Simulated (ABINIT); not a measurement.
## Excitons of CdSe (Cadmoselite) on ever denser meshes

Aim: the absorption spectrum of CdSe (Cadmoselite) with electron-hole interaction, and what each part of the kernel does.

Method: PBE and many-body steps on it, plane waves, in ABINIT 10.8.3.

The database entry behind the starting cell differs from later determinations by our own check (inner coordinate of an old entry), so it need not match the best structure at ambient conditions.

## (1) Starting point

The structure is hexagonal, space group P6_3mc (No. 186). The conventional cell has a = 4.300 Å, b = 4.300 Å, c = 7.020 Å, α = 90.00°, β = 90.00°, γ = 120.00°. Cd has 4 Se at 2.61 to 2.70 Å nearest. Se has 4 Cd at 2.61 to 2.70 Å nearest. Farther neighbours and most contacts between anions are not listed.

The cell and positions come from the Crystallography Open Database and are kept as given unless a step says otherwise.

## (2) Empty states on the mesh, 3×3×2 mesh, 327 bands

This step: ABINIT 10.8.3; DFT, PBE, plane waves, norm-conserving pseudopotentials.

The sums over transitions need many empty states on a uniform mesh; this step solves for them.

Contents of run.abi:

```
acell 3*1.0 Angstrom
rprim 
  4.300000000016 -0.000000000004 0.000000000000
  -2.150000000005 3.723909236288 0.000000000000
  0.000000000000 0.000000000000 7.020000000000
ntypat 2
znucl 48 34
natom 4
typat 1 1 2 2
xred 
  0.333333333333 0.666666666667 0.000000000000
  0.666666666667 0.333333333333 0.500000000000
  0.333333333333 0.666666666667 0.385000000000
  0.666666666667 0.333333333333 0.885000000000
pp_dirpath "pseudos"
pseudos "Cd.upf, Se.upf"
ecut 48
ngkpt 3 3 2
nshiftk 1
shiftk 0 0 0
kptopt 1
chksymbreak 0
iscf -2
irdden 1
istwfk *1
nband 327
nbdbuf 28
tolwfr 1e-09
nstep 60
prtvol 0
indata_prefix "in"
outdata_prefix "out"
tmpdata_prefix "tmp"
```

On the command line:

```sh
> OMP_NUM_THREADS=1 mpirun -n 4 abinit run.abi > log
```

Numbers of over 12 decimals in the logs are rounded to 6 here.

Output:

```text
.Version 10.8.3 of ABINIT. v10.8.2 released Aug 2026.

 Symmetries : space group P6_3 m c (#186); Bravais hP (primitive hexag.)
[... echo of the input left out ...]
== DATASET  1 ==================================================================
-   mpi_nproc: 4, omp_nthreads: 1 (-1 if OMP is not activated)

--- !DatasetInfo
iteration_state: {dtset: 1, }
dimensions: {natom: 4, nkpt: 6, mband: 327, nsppol: 1, nspinor: 1, nspden: 1, mpw: 12066, }
cutoff_energies: {ecut:  48.0, pawecutdg:  -1.0, }
[...]
3.66004    3.66006    3.66006    3.69171    3.69171    3.71189    3.72348    3.72716
   3.72716    3.73358    3.73358    3.73869    3.76493    3.76953    3.76954    3.77392
   3.77393    3.80876    3.80926    3.83626    3.83726    3.84517    3.85045
 prteigrs : prtvol=0 or 1, do not print more k-points.

== END DATASET(S) ==============================================================
================================================================================

 -outvars: echo values of variables after computation  --------
            nband         327
             nkpt           6
          spgroup         186
 [... the other variables as echoed above ...]

 Calculation completed.
```

It took 7.8 min on 4 MPI ranks of Arm Neoverse V2, shared host; peak memory 0.82 GiB.

This step gave:

```yaml
gap: 0.6773 eV
k_of_the_valence_top: 0, 0, 0
k_of_the_conduction_bottom: 0, 0, 0
least_direct_gap: 0.6773 eV
k_points_computed: 6
lowest_point_of_the_top_converged_band_above_the_valence_top: 92.1356 eV
```

On this mesh the gap is 0.677 eV.

The density comes from a self-consistent run that is not shown.

## (3) Screening, 3×3×2 mesh, 299 bands, screening to 163.3 eV

The RPA dielectric matrix is built and inverted for each q.

This step: RPA screening on PBE, plane waves, norm-conserving pseudopotentials.

Edit run.abi of step 2 so:

```diff
@@ -22,10 +22,11 @@
 chksymbreak 0
-iscf -2
-irdden 1
 istwfk *1
-nband 327
-nbdbuf 28
-tolwfr 1e-09
-nstep 60
-prtvol 0
+occopt 1
+irdwfk 1
+optdriver 3
+nband 299
+ecuteps 6
+inclvkb 2
+awtr 1
+symchi 1
 indata_prefix "in"
```

Output:

```text
.Version 10.8.3 of ABINIT. v10.8.2 released Aug 2026.

 Symmetries : space group P6_3 m c (#186); Bravais hP (primitive hexag.)
[... echo of the input left out ...]
== DATASET  1 ==================================================================
-   mpi_nproc: 4, omp_nthreads: 1 (-1 if OMP is not activated)

--- !DatasetInfo
iteration_state: {dtset: 1, }
dimensions: {natom: 4, nkpt: 6, mband: 299, nsppol: 1, nspinor: 1, nspden: 1, mpw: 12066, }
cutoff_energies: {ecut:  48.0, pawecutdg:  -1.0, }
[...]
--------------------------------------------------------------------------------
[... chi0 elements left out ...]
 For q-point:  0.000010 0.000020 0.000030
  dielectric constant =  49.5028
  dielectric constant without local fields =  51.8103

  Average fulfillment of the sum rule on Im[epsilon] for q-point    1 :     54.08  [%]
[... wings left out ...]
  q-point number  2        q = ( 0.333333, 0.000000, 0.000000) [r.l.u.]
--------------------------------------------------------------------------------
[... chi0 elements left out ...]
  Average fulfillment of the sum rule on Im[epsilon] for q-point    2 :     56.84  [%]

 [... 4 further q-points ...]
```

It took 5.4 min on 4 MPI ranks; peak memory 3.1 GiB; 22 min of CPU time.

Numbers from this step:

```
ε∞ with local fields, on this mesh, along the program's q direction : 49.50
the same without local fields                                       : 51.81
plasma frequency                                                    : 32.85 eV
plane waves in the screening matrix                                 : 549
```

Local fields lower ε∞ by 4 %. On a Γ-centred mesh this coarse the value itself is usually too large, while a short band sum pulls it down.

## (4) Self-energy, 3×3×2 mesh, 299 bands, screening to 163.3 eV

The self-energy is evaluated for the states that the input lists, and the levels follow from it, in one-shot runs by the linearised quasiparticle equation.

This step: G0W0 on PBE, plane waves, norm-conserving pseudopotentials.

Edit run.abi of step 3 so:

```diff
@@ -25,8 +25,15 @@
 irdwfk 1
-optdriver 3
+optdriver 4
 nband 299
+gwcalctyp 0
+ecutsigx 48
+symsigma 1
+nkptgw 1
+kptgw 
+  0.0000000000 0.0000000000 0.0000000000
+bdgw 
+  43 46
 ecuteps 6
-inclvkb 2
-awtr 1
-symchi 1
+irdscr 1
+ppmodel 1
 indata_prefix "in"
```

Output:

```text
.Version 10.8.3 of ABINIT. v10.8.2 released Aug 2026.

 Symmetries : space group P6_3 m c (#186); Bravais hP (primitive hexag.)
[... echo of the input left out ...]
== DATASET  1 ==================================================================
-   mpi_nproc: 4, omp_nthreads: 1 (-1 if OMP is not activated)

--- !DatasetInfo
iteration_state: {dtset: 1, }
dimensions: {natom: 4, nkpt: 6, mband: 299, nsppol: 1, nspinor: 1, nspden: 1, mpw: 12066, }
cutoff_energies: {ecut:  48.0, pawecutdg:  -1.0, }
[...]
44   4.910 -16.037 -18.551   1.948   0.795  -0.257 -16.487  -0.450   4.460
       45   5.587 -11.851  -8.051  -3.641   0.818  -0.223 -11.721   0.130   5.717
       46   6.999 -11.502  -7.255  -3.977   0.818  -0.222 -11.281   0.221   7.221

== END DATASET(S) ==============================================================
================================================================================

 -outvars: echo values of variables after computation  --------
           etotal      0.0000000000E+00
            nband         299
             nkpt           6
          spgroup         186
 [... the other variables as echoed above ...]

 Calculation completed.
```

Wall time 27 s (4 MPI ranks); peak memory 2.5 GiB; 1.8 min of CPU time.

This step gave:

| Property | Result |
| --- | --- |
| G0W0 gap on the points computed | 1.257 eV |
| starting gap on the mesh | 0.6773 eV |
| k of the valence top | 0, 0, 0 |
| k of the conduction bottom | 0, 0, 0 |
| least direct G0W0 gap on the computed points | 1.257 eV |

The gap on the mesh goes from 0.68 eV to 1.26 eV, a correction of +0.58 eV.

The gap opens by 0.580 eV; the next steps shift the empty bands rigidly by 0.580 eV.

## (5) Excitons

Light makes an electron and a hole together. The Bethe-Salpeter equation adds their screened attraction and their exchange, in a window of bands around the gap.

This step: Bethe-Salpeter equation on PBE with a scissors shift, plane waves, norm-conserving pseudopotentials.

Edit run.abi of step 4 so:

```diff
@@ -25,15 +25,17 @@
 irdwfk 1
-optdriver 4
-nband 299
-gwcalctyp 0
-ecutsigx 48
-symsigma 1
-nkptgw 1
-kptgw 
-  0.0000000000 0.0000000000 0.0000000000
-bdgw 
-  43 46
-ecuteps 6
+optdriver 99
+bs_calctype 1
+mbpt_sciss 0.580 eV
+bs_loband 40
+nband 46
+bs_exchange_term 1
+bs_coulomb_term 11
+bs_coupling 0
+bs_algorithm 1
+bs_freq_mesh 0 4 0.05 eV
+zcut 0.1 eV
+ecuteps 3
+ecutwfn 24
+inclvkb 2
 irdscr 1
-ppmodel 1
 indata_prefix "in"
```

Output:

```text
.Version 10.8.3 of ABINIT. v10.8.2 released Aug 2026.

 Symmetries : space group P6_3 m c (#186); Bravais hP (primitive hexag.)
[... echo of the input left out ...]
== DATASET  1 ==================================================================
-   mpi_nproc: 4, omp_nthreads: 1 (-1 if OMP is not activated)

--- !DatasetInfo
iteration_state: {dtset: 1, }
dimensions: {natom: 4, nkpt: 6, mband: 46, nsppol: 1, nspinor: 1, nspden: 1, mpw: 4281, }
cutoff_energies: {ecut:  24.0, pawecutdg:  -1.0, }
electrons: {nelect:   8.80000000E+01, charge:   0.00000000E+00, occopt:   1.00000000E+00, tsmear:   1.00000000E-02, }

 Exciton: Calculation of dielectric properties by solving the Bethe-Salpeter equation
 in frequency domain and reciprocal space on a transitions basis set.
 Based on a program developed by L. Reining, V. Olevano, F. Sottile,
 S. Albrecht, and G. Onida. Incorporated in ABINIT by M. Giantomassi.

.Using double precision arithmetic ; gwpc =  8

[... cell and pseudopotentials left out ...]
--------------------------------------------------------------------------------

 ==== K-mesh for the wavefunctions ====
 Number of points in the irreducible wedge :     6
[... list of points left out ...]
 Together with 12 symmetry operations and time-reversal symmetry
 yields    18 points in the full Brillouin Zone.

 ==== Q-mesh for the screening function ====
 Number of points in the irreducible wedge :     6
[... list of points left out ...]
 Together with 12 symmetry operations and time-reversal symmetry
 yields    18 points in the full Brillouin Zone.

 vcoul_init : cutoff-mode = AUXILIARY_FUNCTION
 q-points for optical limit:   1
     1)      0.000010    0.000020    0.000030
 setmesh: FFT mesh size selected  =    24x   24x   40
          total number of points  =        23040

 ==== Fundamental parameters for the solution of the Bethe-Salpeter equation: ====
 Algorithm: Direct diagonalization.
 Dimension of the v, W matrices,  npweps  = 197
 Cutoff for the wavefunctions,    npwwfn  = 4247
 Number of k-points in the IBZ,   nkibz   = 6
 Highest empty band included,     nband   = 46
 === Spin UP ===
 Number of resonant transitions          180
 Lowest occupied state                   40
 Highest occupied state                  44
 Lowest unoccupied state                 45
 Highest unoccupied state                46
 Minimum frequency [eV]           Emin    =   0.00
 Maximum frequency [eV]           Emax    =   4.00
 Frequency step [eV]              dE      =   0.05
 Lorentzian broadening [eV]       eta     =   0.10
 RPA L0 with KS energies and KS wavefunctions
 Scissors operator energy [eV] =          0.58
 Local fields effects (v term) included
 Excitonic effects (W term) included
 Full W_GG' included
 W is read from an external SCR file
 Resonant-only calculation (Hermitian case)

 Calculating epsilon_Macro(q-->0,w), along the following directions:
 q = (  1.120000  0.000000  0.000000) [r.l.u.]
 q = (  0.000000  1.120000  0.000000) [r.l.u.]
 q = (  0.000000  0.000000  2.111330) [r.l.u.]
 q = (  1.293265 -0.646632  0.000000) [r.l.u.]
 q = ( -0.000000  1.120000  0.000000) [r.l.u.]
 q = (  0.000000  0.000000  2.111330) [r.l.u.]
 Number of electrons calculated from density =   87.4942; Expected =   88.0000
 average of density, n =  0.115339
 r_s =    1.2744
 omega_plasma =   32.7600 [eV]

. Writing resonant excitonic Hamiltonian on file out_BSR; file size=   0.00 [Gb].
 Direct diagonalization of the resonant excitonic Hamiltonian, Matrix size= 180
. Using LAPACK sequential version.
 Excitonic eigenvalues in eV up to n=   32
   1.20267   1.20272   1.22573   1.92079   1.92080   2.59066   2.59067   2.66818
   3.11173   3.11174   3.20661   3.20661   3.25516   3.25517   3.25650   3.25650
   3.40372   3.40372   4.07723   4.07784   4.10738   4.16624   4.19174   4.20723
   4.20734   4.29635   4.29646   4.31156   4.31162   4.37295   4.45682   4.46676

 First excitonic eigenvalue=    1.20 [eV]
 Last  excitonic eigenvalue=    9.26 [eV]

 GW  direct gap       1.26  0.00 [eV]
 EXC direct gap       1.20  0.00 [eV]
 EXC binding energy   0.05  0.00 [eV]

 Excitonic eigenvalues up to the GW energy gap [eV]
  1 (  1.20  0.00)
  2 (  1.20  0.00)
  3 (  1.23  0.00)

 Macroscopic dielectric function:
 omega [eV] <KS_RPA_nlf>  <GW_RPA_nlf>  <BSE>
   0.0000  50.2572   0.0000  29.5673   0.0000  32.3620   0.0000
   0.0500  50.4726   0.9458  29.6050   0.1547  32.4080   0.1894
   0.1000  51.1302   1.9500  29.7187   0.3123  32.5469   0.3826
   0.1500  52.2650   3.0801  29.9104   0.4756  32.7813   0.5836
   0.2000  53.9402   4.4242  30.1835   0.6481  33.1160   0.7967
   0.2500  56.2538   6.1090  30.5432   0.8333  33.5575   1.0271
   0.3000  59.3496   8.3314  30.9964   1.0355  34.1153   1.2806
   0.3500  63.4302  11.4177  31.5520   1.2602  34.8015   1.5647
   0.4000  68.7645  15.9427  32.2219   1.5138  35.6320   1.8888
   0.4500  75.6464  22.9824  33.0210   1.8048  36.6275   2.2651

 Writing KS-RPA macroscopic dielectric function without local fields to file: out_RPA_NLF_MDF
 Writing GW-RPA macroscopic dielectric function without local fields to file: out_GW_NLF_MDF
 Writing EXC Macroscopic dielectric function to file: out_EXC_MDF

== END DATASET(S) ==============================================================
================================================================================

 -outvars: echo values of variables after computation  --------
           etotal      0.0000000000E+00
            nband          46
             nkpt           6
          spgroup         186
 [... the other variables as echoed above ...]

 Calculation completed.
```

Elapsed: 5.9 s, on 4 MPI ranks; peak memory 0.68 GiB.

Numbers from this step:

```
direct gap of the transition levels                            : 1.257 eV
transitions in the window                                      : 180
first strong exciton (over a fiftieth of the strongest listed) : 1.203 eV
lowest state                                                   : 1.203 eV
binding of the lowest state below the direct gap               : 0.05433 eV
Coulomb term of one mesh cell                                  : 0.06532 eV
```

The binding is 0.83 times the screened Coulomb term of one mesh cell (0.07 eV), so it is not shown settled.

The lowest state lies at 1.203 eV, 0.054 eV under the direct gap.

Lines within 3 meV are set at the lowest of them, and the highest group, which the list may cut short, is left out. Lines of the exciton spectrum (strongest = 100):

```csv
position (eV),lines merged,"oscillator strength, relative"
1.203,2,100
1.226,1,48
1.921,2,0.0
2.591,2,0.0
2.668,1,0.0
3.112,2,19
3.207,2,0.0
```

Mean over the three Cartesian directions of q; broadening 0.1 eV; transition window only. Limits: finite bands, cutoff and mesh; no spin-orbit coupling; coarse k mesh; exciton not shown settled in the k mesh. Table of ε₂ by photon energy; read off at these points:

```
photon energy (eV)    BSE  no electron-hole interaction  Kohn-Sham, no shift
              0.00      0                             0                    0
              0.10  0.383                         0.312                 1.95
              0.20  0.797                         0.648                 4.42
              0.30   1.28                          1.04                 8.33
              0.45   2.27                          1.80                 23.0
              0.55   3.24                          2.55                 55.2
              0.65   4.72                          3.63                  138
              0.75   7.16                          5.33                  106
              0.85   11.6                          8.28                 40.5
              0.95   21.3                          14.1                 18.6
              1.05   46.9                          27.8                 10.3
              1.15    123                          68.0                 6.46
              1.20    164                           111                 5.28
              1.30   92.8                           136                 3.72
              1.40   36.4                          53.9                 2.77
              1.50   17.7                          23.4                 2.16
              1.60   10.3                          12.5                 1.76
              1.70   6.65                          7.67                 1.49
              1.80   4.67                          5.17                 1.31
              1.90   3.47                          3.74                 1.22
              2.05   2.44                          2.52                 1.20
              2.15   2.03                          2.04                 1.29
              2.25   1.77                          1.72                 1.53
              2.35   1.61                          1.51                 2.03
              2.45   1.55                          1.37                 3.17
              2.55   1.60                          1.31                 6.29
              2.65   1.80                          1.32                 14.8
              2.80   2.74                          1.53                 14.3
              2.90   4.60                          1.92                 7.34
              3.00   10.2                          2.80                 3.67
              3.10   21.8                          5.05                 2.47
              3.20   12.8                          11.8                 2.14
              3.30   5.74                          17.6                 2.32
              3.40   3.68                          13.3                 3.22
              3.50   2.56                          6.31                 6.03
              3.65   2.13                          2.76                 14.3
              3.75   2.48                          2.23                 10.8
              3.85   3.64                          2.25                 6.30
              3.95   7.13                          2.87                 3.94
```

[end of part 1 of 3]

[Paths, hosts, dates, memory and timing lines, banners, echoed tables and standing remarks are left out of the program output.]

[Logs are printed without paths, hosts, clocks, repeated set-up lines and the standing remarks that a program may print on its own settings, such as how far it seeks lower states.]

[Runs of the session that timed out or met a known fault of the program may be left out.]

[Hosts, paths, dates, database ids (printed as entryN), source tags and the programs' standing remarks are cut or masked in the printed files.]

[G0W0 gaps are taken among the corrected bands and points alone; a level outside them can change the order at an edge.]

[Where the unnamed code stands beside ABINIT at settings called matched, ABINIT's density can come from a denser mesh and the files from another edition; pairs whose starting gaps differed by over 0.03 eV were left out, so agreement reads better than it is.]
